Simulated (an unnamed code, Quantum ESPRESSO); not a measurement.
# Angle-resolved view of monolayer H-MoSe2, part 3 of 5

Wanted: the bands by layer, the work function or ionisation potential, and valence spectra of monolayer H-MoSe2.

From the literature, measured:
- Band energy, conduction band Q point against Fermi level: 0.86 eV (scanning tunneling spectroscopy; MBE-grown single layer on graphite; 77 K; sample bias relative to Fermi level; depends on doping and substrate alignment; compare only differences between critical points). “Probing critical point energies of transition metal dichalcogenides: surprising indirect gap of single layer SL-WSe2”, 2014, arxiv:1412.8487.
- Band energy, valence band apex at K against Fermi level: -2.09 eV (ARPES, He I; about one layer on sapphire(001), Se cap removed; 300 K; relative to the Fermi level, so depends on doping, substrate and possible charging). “Large-area epitaxial growth of MoSe2 via an incandescent molybdenum source”, 2015, arxiv:1509.02694.
- Band energy, valence band maximum at K above the valence band state at Gamma: 0.4 eV (scanning tunnelling spectroscopy; single-layer MoSe2 on hBN/Ru(0001), graphene and HOPG; 77 K; Approximate separation stated generally for spectra on three different substrates). “Band gap renormalization and work function tuning in MoSe2/hBN/Ru(0001) heterostructures”, 2016, arxiv:1609.01777.

The unnamed code and Quantum ESPRESSO 7.5; DFT, LDA, plane-wave PAW, default files, scalar-relativistic (the session's first sound run).

So far, gap on the k-mesh (eV): step 2 (the crystal that the slab is cut from) 0.831.

## (5) The same cell in Quantum ESPRESSO

This step: DFT, LDA, plane waves, ultrasoft GBRV pseudopotentials, scalar-relativistic (Quantum ESPRESSO 7.5).

The main run's cell is run in Quantum ESPRESSO, with other potentials, to see which digits hang on the program.

Contents of scf.in:

```
&control
  calculation = 'scf'
  prefix = 'pes'
  outdir = './tmp'
  pseudo_dir = './pp'
  tprnfor = .true.
/
&system
  ibrav = 0
  nat = 3
  ntyp = 2
  ecutwfc = 40.0
  ecutrho = 200.0
  occupations = 'smearing'
  nbnd = 21
  smearing = 'fd'
  degauss = 0.00147
/
&electrons
  conv_thr = 1.8e-08
  mixing_beta = 0.3
  electron_maxstep = 120
  mixing_mode = 'local-TF'
/
ATOMIC_SPECIES
Se 78.9710 se_lda_v1.uspp.F.UPF
Mo 95.9500 mo_lda_v1.uspp.F.UPF
CELL_PARAMETERS angstrom
 3.288000000 0.000000000 0.000000000
 -1.644000000 2.847491528 0.000000000
 0.000000000 0.000000000 18.225000000
ATOMIC_POSITIONS crystal
Se 0.666666667 0.333333333 0.589614180
Mo 0.333333333 0.666666667 0.500000000
Se 0.666666667 0.333333333 0.410385820
K_POINTS automatic
12 12 1 0 0 0
```

Launch:

```
OMP_NUM_THREADS=1 mpirun -n 4 pw.x -nk 4 -in scf.in > scf.out
```

Log:

```text
Program PWSCF v.7.5 starts

     This program is part of the open-source Quantum ESPRESSO suite
     for quantum simulation of materials; please cite
         "P. Giannozzi et al., J. Phys.:Condens. Matter 21 395502 (2009);
         "P. Giannozzi et al., J. Phys.:Condens. Matter 29 465901 (2017);
         "P. Giannozzi et al., J. Chem. Phys. 152 154105 (2020);
          URL
     in publications or presentations arising from this work. More details at

     Parallel version (MPI & OpenMP), running on       4 processor cores
     Number of MPI processes:                 4
     Threads/MPI process:                     1

     MPI processes distributed on     1 nodes
     23623 MiB available memory on the printing compute node when the environment starts

     Current dimensions of program PWSCF are:
     Max number of different atomic species (ntypx) = 10
     Max number of k-points (npk) =  40000
     Max angular momentum in pseudopotentials (lmaxx) =  4
     Message from routine setup:
     using ibrav=0 with symmetry is DISCOURAGED, use correct ibrav instead

     K-points division:     npool     =       4
     Subspace diagonalization in iterative solution of the eigenvalue problem:
     a serial algorithm will be used

     G-vector sticks info
     --------------------
     sticks:   dense  smooth     PW     G-vecs:    dense   smooth      PW
     Sum         517     433    121                54731    39415    6593

     Using Slab Decomposition

     bravais-lattice index     =            0
     lattice parameter (alat)  =       6.2134  a.u.
     unit-cell volume          =    1151.4853 (a.u.)^3
     number of atoms/cell      =            3
     number of atomic types    =            2
     number of electrons       =        26.00
     number of Kohn-Sham states=           21
     kinetic-energy cutoff     =      40.0000  Ry
     charge density cutoff     =     200.0000  Ry
     scf convergence threshold =      1.8E-08
     mixing beta               =       0.3000
     number of iterations used =            8  local-TF  mixing
     Exchange-correlation= SLA  PZ   NOGX NOGC
                           (   1   1   0   0   0   0   0)

     celldm(1)=   6.213419  celldm(2)=   0.000000  celldm(3)=   0.000000
     celldm(4)=   0.000000  celldm(5)=   0.000000  celldm(6)=   0.000000

     crystal axes: (cart. coord. in units of alat)
               a(1) = (   1.000000   0.000000   0.000000 )
               a(2) = (  -0.500000   0.866025   0.000000 )
               a(3) = (   0.000000   0.000000   5.542883 )

     reciprocal axes: (cart. coord. in units 2 pi/alat)
               b(1) = (  1.000000  0.577350 -0.000000 )
               b(2) = (  0.000000  1.154701  0.000000 )
               b(3) = (  0.000000 -0.000000  0.180412 )

     PseudoPot. # 1 for Se read from file:
     ./pp/se_lda_v1.uspp.F.UPF
     Pseudo is Ultrasoft + core correction, Zval =  6.0
     Generated by new atomic code, or converted to UPF format
     Using radial grid of  877 points,  6 beta functions with:
                l(1) =   0
                l(2) =   0
                l(3) =   1
                l(4) =   1
                l(5) =   2
                l(6) =   2
     Q(r) pseudized with  8 coefficients,  rinner =    1.300   1.300   1.300
                                                       1.300   1.300

     PseudoPot. # 2 for Mo read from file:
     ./pp/mo_lda_v1.uspp.F.UPF
     Pseudo is Ultrasoft + core correction, Zval = 14.0
     Generated by new atomic code, or converted to UPF format
     Using radial grid of  889 points,  6 beta functions with:
                l(1) =   0
                l(2) =   0
                l(3) =   1
                l(4) =   1
                l(5) =   2
                l(6) =   2
     Q(r) pseudized with  6 coefficients,  rinner =    1.000   1.000   1.000
                                                       1.000   1.000

     atomic species   valence    mass     pseudopotential
     Se                6.00    78.97100     Se( 1.00)
     Mo               14.00    95.95000     Mo( 1.00)

     12 Sym. Ops. (no inversion) found

   Cartesian axes

     site n.     atom                  positions (alat units)
         1        Se     tau(   1) = (   0.5000000   0.2886751   3.2681625  )
         2        Mo     tau(   2) = (  -0.0000000   0.5773503   2.7714416  )
         3        Se     tau(   3) = (   0.5000000   0.2886751   2.2747207  )

     number of k points=    19  Fermi-Dirac smearing, width (Ry)=  0.0015
                       cart. coord. in units 2pi/alat
        k(    1) = (   0.0000000   0.0000000   0.0000000), wk =   0.0138889
        k(    2) = (   0.0000000   0.0962250   0.0000000), wk =   0.0833333
        k(    3) = (   0.0000000   0.1924501   0.0000000), wk =   0.0833333
        k(    4) = (   0.0000000   0.2886751   0.0000000), wk =   0.0833333
        k(    5) = (   0.0000000   0.3849002   0.0000000), wk =   0.0833333
        k(    6) = (   0.0000000   0.4811252   0.0000000), wk =   0.0833333
        k(    7) = (   0.0000000  -0.5773503   0.0000000), wk =   0.0416667
        k(    8) = (   0.0833333   0.1443376   0.0000000), wk =   0.0833333
        k(    9) = (   0.0833333   0.2405626   0.0000000), wk =   0.1666667
        k(   10) = (   0.0833333   0.3367877   0.0000000), wk =   0.1666667
        k(   11) = (   0.0833333   0.4330127   0.0000000), wk =   0.1666667
        k(   12) = (   0.0833333   0.5292377   0.0000000), wk =   0.1666667
        k(   13) = (   0.1666667   0.2886751   0.0000000), wk =   0.0833333
        k(   14) = (   0.1666667   0.3849002   0.0000000), wk =   0.1666667
        k(   15) = (   0.1666667   0.4811252   0.0000000), wk =   0.1666667
        k(   16) = (   0.1666667   0.5773503   0.0000000), wk =   0.0833333
        k(   17) = (   0.2500000   0.4330127   0.0000000), wk =   0.0833333
        k(   18) = (   0.2500000   0.5292377   0.0000000), wk =   0.1666667
        k(   19) = (   0.3333333   0.5773503   0.0000000), wk =   0.0277778

     Dense  grid:    54731 G-vectors     FFT dimensions: (  27,  27, 160)

     Smooth grid:    39415 G-vectors     FFT dimensions: (  25,  25, 144)

     Initial potential from superposition of free atoms

     starting charge      25.9990, renormalised to      26.0000

     negative rho (up, down):  2.579E-03 0.000E+00
     Starting wfcs are   21 randomized atomic wfcs

     Self-consistent Calculation

[...]
Davidson diagonalization with overlap
     ethr =  3.85E-06,  avg # of iterations =  4.0

     negative rho (up, down):  3.604E-03 0.000E+00

     total energy              =    -226.02462917 Ry
     estimated scf accuracy    <       0.00074103 Ry

     iteration #  8     ecut=    40.00 Ry     beta= 0.30
     Davidson diagonalization with overlap
     ethr =  2.85E-06,  avg # of iterations =  4.9

     negative rho (up, down):  3.134E-03 0.000E+00

     total energy              =    -226.02465105 Ry
     estimated scf accuracy    <       0.00024803 Ry

     iteration #  9     ecut=    40.00 Ry     beta= 0.30
     Davidson diagonalization with overlap
     ethr =  9.54E-07,  avg # of iterations =  1.7

     negative rho (up, down):  3.458E-03 0.000E+00

     total energy              =    -226.02473752 Ry
     estimated scf accuracy    <       0.00013008 Ry

     iteration # 10     ecut=    40.00 Ry     beta= 0.30
     Davidson diagonalization with overlap
     ethr =  5.00E-07,  avg # of iterations =  4.6

     negative rho (up, down):  3.118E-03 0.000E+00

     total energy              =    -226.02475725 Ry
     estimated scf accuracy    <       0.00000916 Ry

     iteration # 11     ecut=    40.00 Ry     beta= 0.30
     Davidson diagonalization with overlap
     ethr =  3.52E-08,  avg # of iterations =  6.1

     negative rho (up, down):  2.659E-03 0.000E+00

     total energy              =    -226.02476886 Ry
     estimated scf accuracy    <       0.00000272 Ry

     iteration # 12     ecut=    40.00 Ry     beta= 0.30
     Davidson diagonalization with overlap
     ethr =  1.05E-08,  avg # of iterations =  2.0

     negative rho (up, down):  2.664E-03 0.000E+00

     total energy              =    -226.02476915 Ry
     estimated scf accuracy    <       0.00000014 Ry

     iteration # 13     ecut=    40.00 Ry     beta= 0.30
     Davidson diagonalization with overlap
     ethr =  5.24E-10,  avg # of iterations =  3.8

     negative rho (up, down):  2.656E-03 0.000E+00

     End of self-consistent calculation

          k = 0.0000 0.0000 0.0000 (  4941 PWs)   bands (ev):

   -60.7517 -34.9792 -34.7876 -34.7876 -14.4957 -13.3768  -5.6468  -2.3992
    -2.3992  -1.9037  -1.3488  -1.3488  -0.3126   2.8463   2.8463   3.1581
     3.1581   4.5615   5.0453   5.3532   6.2220

          k = 0.0000 0.0962 0.0000 (  4941 PWs)   bands (ev):

   -60.7500 -34.9752 -34.8065 -34.7919 -14.3985 -13.3269  -5.5292  -2.6446
    -2.2996  -2.2705  -1.5084  -1.1221  -0.3454   2.5627   2.7101   3.0026
     3.0044   4.7655   5.1805   5.6428   6.5766

          k = 0.0000 0.1925 0.0000 (  4899 PWs)   bands (ev):

   -60.7453 -34.9643 -34.8578 -34.8036 -14.1208 -13.1847  -5.2189  -3.2384
    -2.8706  -2.0196  -1.8873  -1.0733  -0.5229   2.0693   2.2832   2.6413
     3.3563   5.1683   5.5631   6.1089   7.4979

          k = 0.0000 0.2887 0.0000 (  4921 PWs)   bands (ev):

   -60.7390 -34.9493 -34.9272 -34.8195 -13.7059 -12.9736  -4.9269  -3.8521
    -3.5457  -2.3160  -1.6194  -1.3693  -0.8950   1.8160   2.2506   2.5053
     3.7134   5.7403   6.1549   6.6397   8.0273

          k = 0.0000 0.3849 0.0000 (  4925 PWs)   bands (ev):

   -60.7327 -34.9957 -34.9342 -34.8354 -13.2347 -12.7383  -5.1849  -4.2250
    -4.0006  -2.6794  -1.6876  -1.2046  -1.1252   1.9191   1.9691   2.9884
     3.9664   6.3822   6.8376   7.1691   7.3784

          k = 0.0000 0.4811 0.0000 (  4914 PWs)   bands (ev):

   -60.7280 -35.0454 -34.9232 -34.8469 -12.8378 -12.5463  -5.6825  -4.7439
    -3.9933  -2.9163  -1.8703  -0.9690  -0.9034   1.8453   2.1428   3.3906
     4.1015   5.8913   7.1593   7.2043   8.0072

          k = 0.0000-0.5774 0.0000 (  4924 PWs)   bands (ev):

   -60.7263 -35.0635 -34.9192 -34.8512 -12.6772 -12.4709  -5.8963  -4.9389
    -4.0174  -2.9981  -1.9256  -0.8062  -0.7975   1.8230   2.2702   3.5330
     4.1422   5.3691   7.3165   7.4497   8.1174

          k = 0.0833 0.1443 0.0000 (  4923 PWs)   bands (ev):

   -60.7468 -34.9677 -34.8406 -34.8008 -14.2110 -13.2308  -5.3127  -3.0538
    -2.6643  -2.1205  -1.8932  -0.9411  -0.4500   2.2263   2.2538   2.7129
     3.2823   5.0490   5.4397   5.9948   7.2701

          k = 0.0833 0.2406 0.0000 (  4915 PWs)   bands (ev):

[...]
3.6545   5.5379   5.9320   6.4841   8.1718

          k = 0.0833 0.3368 0.0000 (  4914 PWs)   bands (ev):

[...]
3.9246   6.1914   6.5981   7.0931   7.9523

          k = 0.0833 0.4330 0.0000 (  4921 PWs)   bands (ev):

[...]
4.0060   6.4898   7.1489   7.2684   7.8903

          k = 0.0833 0.5292 0.0000 (  4932 PWs)   bands (ev):

[...]
3.8869   5.6372   7.6853   7.7574   8.3133

          k = 0.1667 0.2887 0.0000 (  4922 PWs)   bands (ev):

[...]
3.9442   6.1234   6.5115   7.0585   8.4330

          k = 0.1667 0.3849 0.0000 (  4922 PWs)   bands (ev):

[...]
4.0722   6.7900   7.2162   7.5489   7.8675

          k = 0.1667 0.4811 0.0000 (  4921 PWs)   bands (ev):

[...]
4.0624   6.2786   7.8673   7.8995   8.6874

          k = 0.1667 0.5774 0.0000 (  4934 PWs)   bands (ev):

   -60.7249 -35.0411 -34.9157 -34.8940 -12.5618 -12.3955  -5.5149  -5.0798
    -3.9077  -3.1464  -2.4222  -1.9329  -0.3926   1.7545   2.5717   3.1011
     4.0245   5.7804   8.3060   8.5356   8.6600

          k = 0.2500 0.4330 0.0000 (  4924 PWs)   bands (ev):

   -60.7263 -35.0129 -34.9192 -34.9031 -12.7102 -12.4627  -5.1583  -4.8535
    -3.6590  -3.2833  -2.9844  -1.6750  -0.5738   1.8142   2.3511   2.6616
     4.1943   6.8127   7.6716   7.9029   8.3551

          k = 0.2500 0.5292 0.0000 (  4896 PWs)   bands (ev):

   -60.7240 -35.0166 -34.9303 -34.9137 -12.4950 -12.3502  -5.1838  -5.1063
    -3.8322  -3.2897  -3.1486  -2.0021  -0.3049   1.5661   2.7027   2.8376
     4.3136   6.2681   7.5045   8.4939   9.0642

          k = 0.3333 0.5774 0.0000 (  4914 PWs)   bands (ev):

   -60.7232 -34.9973 -34.9611 -34.9117 -12.4178 -12.3058  -5.3053  -4.7237
    -4.1871  -3.5435  -3.0575  -2.1623  -0.1363   1.3477   2.5946   3.1207
     4.4546   6.5137   6.7788   8.8381   9.7695

     the Fermi energy is     0.5503 ev

!    total energy              =    -226.02476935 Ry
     estimated scf accuracy    <       0.00000002 Ry
     smearing contrib. (-TS)   =      -0.00000000 Ry
     internal energy E=F+TS    =    -226.02476935 Ry

     The total energy is F=E-TS. E is the sum of the following terms:
     one-electron contribution =    -894.14563604 Ry
     hartree contribution      =     448.60582840 Ry
     xc contribution           =     -77.92003411 Ry
     ewald contribution        =     297.43507240 Ry

     convergence has been achieved in  13 iterations

     negative rho (up, down):  2.656E-03 0.000E+00

     Forces acting on atoms (cartesian axes, Ry/au):

     atom    1 type  1   force =     0.00000000    0.00000000    0.00522652
     atom    2 type  2   force =    -0.00000000   -0.00000000    0.00000000
     atom    3 type  1   force =     0.00000000    0.00000000   -0.00522652

     Total force =     0.007391     Total SCF correction =     0.000066

     XML data file, charge density, pseudopotentials, collected wavefunctions

     Called by init_run:

     Called by electrons:

     Called by c_bands:

     Called by *egterg:

     Called by h_psi:

     General routines

     Parallel routines

=------------------------------------------------------------------------------=
   JOB DONE.
=------------------------------------------------------------------------------=
```

Numbers from this step:

| Quantity | Value |
| --- | --- |
| free energy | -3075.2236 eV |
| Fermi energy | 0.5503 eV |

## (6) Quantum ESPRESSO: planar potential

pp.x writes the bare plus Hartree potential and average.x takes its planar mean, whose flat part in the vacuum is the vacuum level.

Contents of pp.in:

```
&inputpp
  prefix = 'pes'
  outdir = './tmp'
  filplot = 'v.dat'
  plot_num = 11
/
```

Contents of average.in:

```
1
v.dat
1.0
400
3
3.779
```

Launch:

```
OMP_NUM_THREADS=1 pp.x -in pp.in > pp.out
OMP_NUM_THREADS=1 average.x < average.in > average.out
```

Log:

```text
[banner, memory and clock lines left out]
Program POST-PROC v.7.5 starts

          URL

     ./tmp/pes.save/

     IMPORTANT: XC functional enforced from input :
     Exchange-correlation= PZ
                           (   1   1   0   0   0   0   0)
     Any further DFT definition will be discarded
     Please, verify this is what you really want

     G-vector sticks info

     negative rho (up, down):  2.656E-03 0.000E+00

     Calling punch_plot, plot_num =  11
     Writing data to file  v.dat
     Message from routine chdens:
     namelist plot not found or invalid, exiting
```

Numbers from this step:

```
ionisation potential, upper face                                    : 5.649 eV
upper vacuum level less the lowest empty level (Kohn–Sham affinity) : 4.165 eV
ionisation potential, lower face                                    : 5.649 eV
```

From the valence-band maximum. Table of planar mean, electrostatic potential by z:

z (Å), planar mean, electrostatic potential (eV) and a bar from the least value:
```
      0.0        5.6 ##############################
      0.5        5.6 ##############################
      1.0        5.6 ##############################
      1.5        5.6 ##############################
      2.0        5.6 ##############################
      2.5        5.6 ##############################
      3.0        5.6 ##############################
      3.5        5.6 ##############################
      4.0        5.6 ##############################
      4.5        5.6 ##############################
      5.0        5.6 ##############################
      5.5        5.5 ##############################
      6.0        5.0 #############################
      6.5        2.7 ###########################
      7.0       -6.8 #################
      7.5      -16.4 ########
      8.0       -8.0 ################
      8.5       -8.9 ###############
      9.0      -23.9 
      9.5      -16.1 ########
     10.0       -5.2 ###################
     10.5      -14.0 ##########
     11.0      -13.0 ###########
     11.5       -0.1 ########################
     12.0        4.4 #############################
     12.5        5.4 ##############################
     13.0        5.6 ##############################
     13.5        5.6 ##############################
     14.0        5.6 ##############################
     14.5        5.6 ##############################
     15.0        5.6 ##############################
     15.5        5.6 ##############################
     16.0        5.6 ##############################
     16.5        5.6 ##############################
     17.0        5.6 ##############################
     17.5        5.6 ##############################
     18.0        5.6 ##############################
```

[end of part 3 of 5]

[Logs are printed without paths, hosts, clocks, repeated set-up lines and the standing remarks that a program may print on its own settings, such as how far it seeks lower states.]

[Hosts, paths, dates, database ids (printed as entryN), source tags and the programs' standing remarks are cut or masked in the printed files.]

[Maps of the electrostatic potential energy from the unnamed code leave out the sawtooth potential of an applied field or a dipole correction, so their vacuum need not be flat; work functions include it.]
